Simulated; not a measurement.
## Where P_B puts its levels in the gap of BP (F-43m)

Aim: at which Fermi levels does P_B in BP (F-43m) change its charge? The model is a cell of 54 host atoms with 1 B taken out and 1 P put in.

Program: an electronic-structure code. Level of theory: place-levels on HSE06 runs: charge-transition levels and formation energies with image-charge correction and potential alignment at the atomic sites; PAW set soft_1. Results are calculated unless marked as measured.

In doubt: the hybrid run may have settled on a false gap or state (in some of the runs), so the values of those runs are not to be relied on; a hybrid run on one k-point (in some of the runs), which bears on gaps, levels and energies.

### 1. The starting structure

The cell holds 54 atoms: 26 B and 28 P. Cell: a = 9.623 Å, b = 9.623 Å, c = 9.623 Å, α = 60.0°, β = 60.0°, γ = 60.0°. It derives from BP (space group F-43m). Nearest the centre at fractional (0.667, 0.333, 0.667): P47 at 0.00 Å, P22 at 1.96 Å, P24 at 1.96 Å, P40 at 1.96 Å, P28 at 1.96 Å, B41 at 3.21 Å, B53 at 3.21 Å, B35 at 3.21 Å.

Structure file:

```xyz
54
Lattice="0.0000 6.8046 6.8046 6.8046 0.0000 6.8046 6.8046 6.8046 0.0000" Properties=species:S:1:pos:R:3 pbc="T T T"
B     0.0000    0.0000    0.0000
P     3.4023    3.4023    3.4023
B     2.2682    2.2682    0.0000
P     5.6705    5.6705    3.4023
B     4.5364    4.5364    0.0000
P     7.9386    7.9386    3.4023
B     2.2682    0.0000    2.2682
P     5.6705    3.4023    5.6705
B     4.5364    2.2682    2.2682
P     7.9386    5.6705    5.6705
B     6.8046    4.5364    2.2682
P    10.2068    7.9386    5.6705
B     4.5364    0.0000    4.5364
P     7.9386    3.4023    7.9386
B     6.8046    2.2682    4.5364
P    10.2068    5.6705    7.9386
B     9.0727    4.5364    4.5364
P    12.4750    7.9386    7.9386
B     0.0000    2.2682    2.2682
P     3.4023    5.6705    5.6705
B     2.2682    4.5364    2.2682
P     5.6705    7.9386    5.6705
B     4.5364    6.8046    2.2682
P     7.9386   10.2068    5.6705
B     2.2682    2.2682    4.5364
P     5.6705    5.6705    7.9386
B     4.5364    4.5364    4.5364
P     7.9386    7.9386    7.9386
B     6.8046    6.8046    4.5364
P    10.2068   10.2068    7.9386
B     4.5364    2.2682    6.8046
P     7.9386    5.6705   10.2068
B     6.8046    4.5364    6.8046
P    10.2068    7.9386   10.2068
B     9.0727    6.8046    6.8046
P    12.4750   10.2068   10.2068
B     0.0000    4.5364    4.5364
P     3.4023    7.9386    7.9386
B     2.2682    6.8046    4.5364
P     5.6705   10.2068    7.9386
B     4.5364    9.0727    4.5364
P     7.9386   12.4750    7.9386
B     2.2682    4.5364    6.8046
P     5.6705    7.9386   10.2068
B     4.5364    6.8046    6.8046
P     7.9386   10.2068   10.2068
P     6.8046    9.0727    6.8046
P    10.2068   12.4750   10.2068
B     4.5364    4.5364    9.0727
P     7.9386    7.9386   12.4750
B     6.8046    6.8046    9.0727
P    10.2068   10.2068   12.4750
B     9.0727    9.0727    9.0727
P    12.4750   12.4750   12.4750
```

Known beforehand: the electronic dielectric constant, 9.31, and the static one, 9.42, computed on the host (DFPT, PBEsol, on the r2SCAN cell), and a cell off the functional's own equilibrium shifts the ionic part.

The cell's shortest repeat is 9.6 Å.

### 2. What was run first

A transition level is the Fermi level at which two charge states cost the same, so each charge needs its own total energy, at its own relaxed structure.

Each atom starts 0.05 Å or so off its site in a random direction: a symmetric start keeps its symmetry, and would miss off-centre moves and Jahn–Teller distortions. Forces are taken on a 2×2×2 shifted mesh. The cell holds 2 electrons more than the neutral one, with a uniform background that keeps it neutral on the whole.

One of the inputs; charge, spin and start change from state to state.

Input file qm2.relax/input.yaml:

```yaml
crystal:
  lattice:
    - [0.0, 2.26818541, 2.26818541]
    - [2.26818541, 0.0, 2.26818541]
    - [2.26818541, 2.26818541, 0.0]
  atoms:
    - { symbol: B, position: [0.0, 0.0, 0.0] }
    - { symbol: P, position: [0.75, 0.75, 0.75] }
  supercell: [3, 3, 3]
  defects: [{ substitution: { at: 46, symbol: P } }]
total_charge: -2
basis:
  ecutwfc: 500
  xc_grid: 2
hamiltonian:
  xc: r2scan
  pseudopotentials: { kind: paw, paw: { folder: soft_1 } }
kpoints:
  mp_grid: { grid: [2, 2, 2], shift: [0.5, 0.5, 0.5] }
scf:
  occupations: { method: fixed }
  max_iter: 100
output:
  forces: true
  charged_corrections:
    epsilon: 9.31
    static_epsilon: 9.42
    defect_position: [0.666667, 0.333333, 0.666667]
relax:
  f_tol: 0.02
  max_steps: 60
  random_displacement: { amplitude: 0.05, seed: 5100 }
checkpoint:
  write: "../qm2.relax.run"
  compress: false
  write_wavefunctions: true
  write_every: 100000
```

Command:

```console
dft run input.yaml --threads 8 --pin off --max-ram 18841MiB --backend cpu --events-out ev --progress --plain --runs-dir out
```

Exact exchange opens the gap and lessens the self-interaction that spreads bound carriers; this run is a single point that starts from the saved hybrid relaxation.

The run of this state that the levels use, under HSE06:

Input file qm2.hyb/input.yaml:

```yaml
crystal:
  checkpoint: "../qm2.hrelax.run"
  host: checkpoint
total_charge: -2
basis:
  ecutwfc: 420
  xc_grid: 2
hamiltonian:
  xc: hse06
  pseudopotentials: { kind: paw, paw: { folder: soft_1 } }
kpoints:
  mp_grid: { grid: [2, 2, 2], shift: [0.5, 0.5, 0.5] }
scf:
  occupations: { method: fixed }
  max_iter: 100
output:
  forces: true
  charged_corrections:
    epsilon: 9.31
    static_epsilon: 9.42
    defect_position: [0.666667, 0.333333, 0.666667]
  eigenvalues: true
  eigenstates: { localisation: true }
  populations: true
checkpoint:
  read: "../qm2.hrelax.run"
  write: "../qm2.hyb.run"
  compress: false
  write_wavefunctions: false
  write_every: 100000
```

Relaxations under r2SCAN at a 2×2×2 shifted mesh; times on 8 threads of Arm Neoverse V2, shared host:

| charge | moment (μB) | occupations | outcome | steps | largest displacement against the far atoms (Å) | time |
| --- | --- | --- | --- | --- | --- | --- |
| −2 | 0 | fixed | converged | 8 | 0.31 | 86 s |
| −1 | 1 | fixed | converged | 10 | 0.21 | 4.4 min |
| 0 | 0 | fixed | converged | 6 | 0.23 | 67 s |
| +1 | 1 | fixed | converged | 6 | 0.21 | 2.7 min |
| +2 | 0 | fixed | converged | 5 | 0.19 | 55 s |

Relaxations under HSE06 at one point at (¼, ¼, ¼); times on 8 threads of Arm Neoverse V2, shared host:

| charge | moment (μB) | occupations | outcome | steps | largest displacement against the far atoms (Å) | time |
| --- | --- | --- | --- | --- | --- | --- |
| −2 | 0 | fixed | converged | 7 | 0.31 | 3.8 min |
| −1 | 1 | fixed | converged | 7 | 0.32 | 6.6 min |
| 0 | 0 | fixed | converged | 4 | 0.27 | 98 s |
| +1 | 1 | fixed | converged | 4 | 0.22 | 3.3 min |
| +2 | 0 | fixed | converged | 3 | 0.21 | 75 s |

Single points under HSE06 at a 2×2×2 shifted mesh; times on 8 threads of Arm Neoverse V2, shared host:

| charge | moment (μB) | occupations | outcome | time |
| --- | --- | --- | --- | --- |
| −2 | 0 | fixed | converged | 4.4 min |
| −1 | 1 | fixed | converged | 6.8 min |
| 0 | 0 | fixed | converged | 2.5 min |
| +1 | 1 | fixed | converged | 5.7 min |
| +2 | 0 | fixed | converged | 2.8 min |

Distances (Å) from P47 to the nearest atoms after relaxation with HSE06:

| charge | moment (μB) | 1. | 2. | 3. | 4. | 5. | 6. |
| --- | --- | --- | --- | --- | --- | --- | --- |
| −2 | 0 | P 2.13 | P 2.13 | P 2.16 | P 2.35 | B 3.12 | B 3.12 |
| −1 | 1 | P 2.14 | P 2.14 | P 2.17 | P 2.30 | B 3.13 | B 3.13 |
| 0 | 0 | P 2.19 | P 2.19 | P 2.19 | P 2.19 | B 3.12 | B 3.12 |
| +1 | 1 | P 2.17 | P 2.17 | P 2.17 | P 2.17 | B 3.19 | B 3.19 |
| +2 | 0 | P 2.15 | P 2.15 | P 2.15 | P 2.16 | B 3.22 | B 3.22 |

### 3. Placing the levels, HSE06

A charged cell interacts with its images and the background, and its potential has another zero than the host's. place-levels removes the first by a point-charge model, screened by the static dielectric constant since the ions have relaxed around the charge, and the second by comparing potentials at atoms far from the defect.

The host is a run of the defect-free crystal in the same cutoffs, grids and k-points, so that basis and sampling errors cancel in part in the differences. The host is run in a cell of 2 atoms on a matching mesh. Its band edges are searched through the zone by a band path, so the gap is smaller than, or equal to, that on the mesh. Chemical potentials are energies per atom of B (alpha-rhombohedral (B12)) and P (black phosphorus), run with the same functional and cutoff.

Input file levels.hyb.yaml:

```yaml
host:
  run: host.hyb.run
states: [qm2.hyb.run, qm1_M1.hyb.run, q0.hyb.run, qp1_M1.hyb.run, qp2.hyb.run]
geometry_from:
  qm2.hyb.run: qm2.hrelax.run
  qm1_M1.hyb.run: qm1_M1.hrelax.run
  q0.hyb.run: q0.hrelax.run
  qp1_M1.hyb.run: qp1_M1.hrelax.run
  qp2.hyb.run: qp2.hrelax.run
  host.hyb.run: host.hrelax.run
chemical_potentials:
  B:
    energy: -156.024767
    dataset: <sha256 of the dataset>
  P:
    energy: -756.091926
    dataset: "<sha256 of the dataset>"
```

Command:

```console
dft place-levels levels.hyb.yaml -- --threads 8 --pin off --max-ram 18841MiB
```

Numbers of over 12 decimals in the logs are rounded to 6 here.

Log:

```text
[... repeated set-up lines and file paths are left out, and long positions are rounded to six places ...]
(+2/+1) 0.994 eV above the valence edge, 0.872 eV under the conduction edge
(+1/0) 1.529 eV above the valence edge, 0.337 eV under the conduction edge
(0/-1) 2.000 eV above the valence edge (+2.539 eV without the band-filling correction), in the conduction band; not on the lower envelope
(-1/-2) 1.937 eV above the valence edge (+3.036 eV without the band-filling correction), in the conduction band; not on the lower envelope
(0/-2) 1.968 eV above the valence edge (+2.787 eV without the band-filling correction), in the conduction band: charges between them are lowest nowhere
formation energy of charge +2: +1.638 eV with the Fermi level at the valence edge
formation energy of charge +1: +2.632 eV with the Fermi level at the valence edge
formation energy of charge 0: +4.161 eV with the Fermi level at the valence edge
formation energy of charge -1: +6.161 eV with the Fermi level at the valence edge
formation energy of charge -2: +8.098 eV with the Fermi level at the valence edge
  edges by hse06, gap 1.866 eV; the host is sampled to repeats of 19.25 Å
  the defect's cells are sampled to repeats of 19.25 Å, like sampling
  charge +2: -25270.9196 eV with its correction of +1.300 eV, at epsilon 9.42, aligned at sites: +0.1351 eV, mean over 19 atomic sites at or beyond 4.81 Å from the host's site at [0.6668, 0.3335, 0.6668] by the defect at [0.6667, 0.3333, 0.6667], with [...]
  charge +1: -25260.9890 eV with its correction of +0.434 eV, at epsilon 9.42, aligned at sites: +0.1764 eV, mean over 19 atomic sites at or beyond 4.81 Å from the host's site at [0.6668, 0.3335, 0.6668] by the defect at [0.6667, 0.3333, 0.6667], with [...]
  charge 0: +0.000 eV for its dipole among its images, +0.000 omitted
  charge -1: -25239.0471 eV with its correction of -0.017 eV, at epsilon 9.42, aligned at sites: +0.2745 eV, mean over 19 atomic sites at or beyond 4.81 Å from the host's site at [0.6668, 0.3335, 0.6668] by the defect at [0.6667, 0.3333, 0.6667], with [...]
  charge -2: -25227.0749 eV with its correction of +0.367 eV, at epsilon 9.42, aligned at sites: +0.3316 eV, mean over 19 atomic sites at or beyond 4.81 Å from the host's site at [0.6668, 0.3335, 0.6668] by the defect at [0.6667, 0.3333, 0.6667], with [...]
  of the host: (host) hybrid's levels can ripple along a path where its exchange mesh is coarse, and an extremum then takes the crest, of which none of its warnings tells: converge the edges in the exchange mesh (kpoints.mp_grid)
  of states[4] (qp2.hyb.run): how wide its charge is, is not read beside other atoms or cores, and a band state would take no correction. [...]
  of states[3] (qp1_M1.hyb.run): how wide its charge is, is not read beside other atoms or cores, and a band state would take no correction. [...]
  of states[2] (q0.hyb.run): its alignment with the host at atomic sites is doubtful: the mean over the far sites moves by -0.0732 eV from their farther parts to their nearer, more than 0.05 eV. [...]
  of states[1] (qm1_M1.hyb.run): how wide its charge is, is not read beside other atoms or cores, and a band state would take no correction. [...]
  of states[0] (qm2.hyb.run): how wide its charge is, is not read beside other atoms or cores, and a band state would take no correction. [...]
```

Elapsed: 0.25 s, on 8 threads of Arm Neoverse V2, shared host.

Levels between the charges placed, in eV above the valence top:

|  | gap (eV) | (+2/+1) | (+1/0) | (0/−1) | (−1/−2) |
| --- | --- | --- | --- | --- | --- |
| HSE06 | 1.87 | 0.99 | 1.53 | 2.00 | 1.94 |

Corrections by state:

| charge | moment (μB) | image terms and alignment (eV) | band filling (eV) | ε used | over the lowest of its charge, as the program ranks them, band filling apart (eV) |
| --- | --- | --- | --- | --- | --- |
| +2 | 0.0 | 1.300 | - | 9.42 | 0.000 |
| +1 | 1.0 | 0.434 | - | 9.42 | 0.000 |
| 0 | 0.0 | 0.000 | - | - | 0.000 |
| −1 | 1.0 | -0.017 | -0.540 | 9.42 | 0.000 |
| −2 | 0.0 | 0.367 | -1.638 | 9.42 | 0.000 |

From the program's caveats on the states, each cut to its opening words:

- charge +2, +1 (1 μB), −1 (1 μB), −2: how wide its charge is, is not read beside other atoms or cores, and a band state would take no correction
- charge +2: its alignment with the host at atomic sites is doubtful: the mean over the far sites moves by -0.1790 eV from their farther parts to their nearer, more than [...]
- charge +1 (1 μB): its alignment with the host at atomic sites is doubtful: the mean over the far sites moves by -0.1179 eV from their farther parts to their nearer, more than [...]
- charge +1 (1 μB): the host's ions (past the first shell or, of a walk that freed a part, those that it held) aren't shown at rest: they stand up to 0.030 Å off their sites, 8.45 [...]
- charge +1 (1 μB), −1 (1 μB): flagged: stability check not made
- charge 0: its alignment with the host at atomic sites is doubtful: the mean over the far sites moves by -0.0732 eV from their farther parts to their nearer, more than [...]
- charge −1 (1 μB): a band-filling correction moves a carrier to the host's band edge, which changes its energy by -0.540 eV
- charge −1 (1 μB): the host's ions (past the first shell or, of a walk that freed a part, those that it held) aren't shown at rest: they stand up to 0.043 Å off their sites, 7.34 [...]
- charge −1 (1 μB), −2: filled levels lie above empty ones at the fixed electron count
- charge −1 (1 μB), −2: flagged: frontier gap under zero transfer term shift
- charge −2: a band-filling correction moves a carrier to the host's band edge, which changes its energy by -1.638 eV
- charge −2: the host's ions (past the first shell or, of a walk that freed a part, those that it held) aren't shown at rest: they stand up to 0.050 Å off their sites, 3.79 [...]

The host's formation energy from the elements is -0.509 eV per atom; it sets how far the chemical potentials can move.

Limit set by the element alone; other compounds of these elements are not counted. Chemical potentials from the elements' reference states: B 0.00 eV, P -1.02 eV. Formation energies (B-rich), with the Fermi level at the valence top and at the conduction bottom (gap 1.87 eV):

| charge | at valence top (eV) | at conduction bottom (eV) | correction included (eV) |
| --- | --- | --- | --- |
| +2 | 2.66 | 6.39 | 1.30 |
| +1 | 3.65 | 5.52 | 0.43 |
| 0 | 5.18 | 5.18 | 0.00 |
| −1 | 7.18 | 5.31 | -0.56 |
| −2 | 9.12 | 5.38 | -1.27 |

(Fermi level (eV), lowest formation energy (eV)): (0.00, 2.66), (0.17, 2.99), (0.34, 3.33), (0.51, 3.67), (0.68, 4.01), (0.85, 4.35), (1.02, 4.67), (1.19, 4.84), (1.36, 5.01), (1.53, 5.18), (1.70, 5.18), (1.87, 5.18)

Limit set by the element alone; other compounds of these elements are not counted. Chemical potentials from the elements' reference states: P 0.00 eV, B -1.02 eV. Formation energy by charge state (P-rich; gap 1.87 eV):

| charge | at valence top (eV) | at conduction bottom (eV) | correction included (eV) |
| --- | --- | --- | --- |
| +2 | 0.62 | 4.35 | 1.30 |
| +1 | 1.61 | 3.48 | 0.43 |
| 0 | 3.14 | 3.14 | 0.00 |
| −1 | 5.14 | 3.28 | -0.56 |
| −2 | 7.08 | 3.35 | -1.27 |

```json
{"Fermi level (eV)": "0.00", "lowest formation energy (eV)": "0.62"}
{"Fermi level (eV)": "0.17", "lowest formation energy (eV)": "0.96"}
{"Fermi level (eV)": "0.34", "lowest formation energy (eV)": "1.30"}
{"Fermi level (eV)": "0.51", "lowest formation energy (eV)": "1.64"}
{"Fermi level (eV)": "0.68", "lowest formation energy (eV)": "1.98"}
{"Fermi level (eV)": "0.85", "lowest formation energy (eV)": "2.32"}
{"Fermi level (eV)": "1.02", "lowest formation energy (eV)": "2.63"}
{"Fermi level (eV)": "1.19", "lowest formation energy (eV)": "2.80"}
{"Fermi level (eV)": "1.36", "lowest formation energy (eV)": "2.97"}
{"Fermi level (eV)": "1.53", "lowest formation energy (eV)": "3.14"}
{"Fermi level (eV)": "1.70", "lowest formation energy (eV)": "3.14"}
{"Fermi level (eV)": "1.87", "lowest formation energy (eV)": "3.14"}
```

### 4. Results

```
gap of the host                                                          : 1.87 eV (HSE06)
level (plus 2/plus 1)                                                    : 0.99 eV above the valence top
level (plus 1/0)                                                         : 1.53 eV above the valence top
level (0/minus 1)                                                        : 2.00 eV above the valence top, past the conduction bottom, not a change between lowest states (2.54 eV above the valence top without the band-filling term)
level (minus 1/minus 2)                                                  : 1.94 eV above the valence top, past the conduction bottom, not a change between lowest states (3.04 eV above the valence top without the band-filling term)
lowest of the charges placed, just above the valence top (0.02 eV)       : +2
lowest of the charges placed, just below the conduction bottom (0.02 eV) : 0
lowest formation energy at mid-gap of the charges run, B-rich            : 4.52 eV
lowest formation energy at mid-gap of the charges run, P-rich            : 2.49 eV
```

In words: Of the charges placed (−2, −1, 0, +1 and +2), the lowest changes at 0.99 eV (+2/+1) and 1.53 eV (+1/0) above the valence top, in a gap of 1.87 eV. (+1/0) lies nearer to a band edge than the share of the finite-size correction in it (0.43 eV), and that correction holds for a localised charge alone. Charges above +2 were not placed, so these runs say nothing of levels that involve them. States placed: +2 at 0 μB; +1 at 1 μB; 0 at 0 μB; −1 at 1 μB; −2 at 0 μB. Other spin states or structures, where not listed, weren't placed. The program finds carriers beyond a band edge of the host and adds a band-filling term at charge −2 (-1.64 eV) and −1 (-0.54 eV); steps to such a charge show no bound level, and a defect level inside a band would be read the same way. The program doubts the alignment of potentials for at least one state, a sign that the cell is small. What this leaves open: force components of up to 0.96 eV/Å remain in a run at the final settings.

[Logs are printed without paths, hosts, clocks, repeated set-up lines and the standing remarks that a program may print on its own settings, such as how far it seeks lower states.]

[Hosts, paths, dates, database ids (printed as entryN), source tags and the programs' standing remarks are cut or masked in the printed files.]

[Where a table of states has a column of steps, it counts the stored structures, which are thinned; the runs took as many ionic steps or more.]

[A defect's name tells the site on which it was built; relaxed atoms can leave that site.]

[For some hosts the program warned that the k-mesh of the response run may be too coarse for force constants and the static dielectric constant; such warnings are not shown here.]
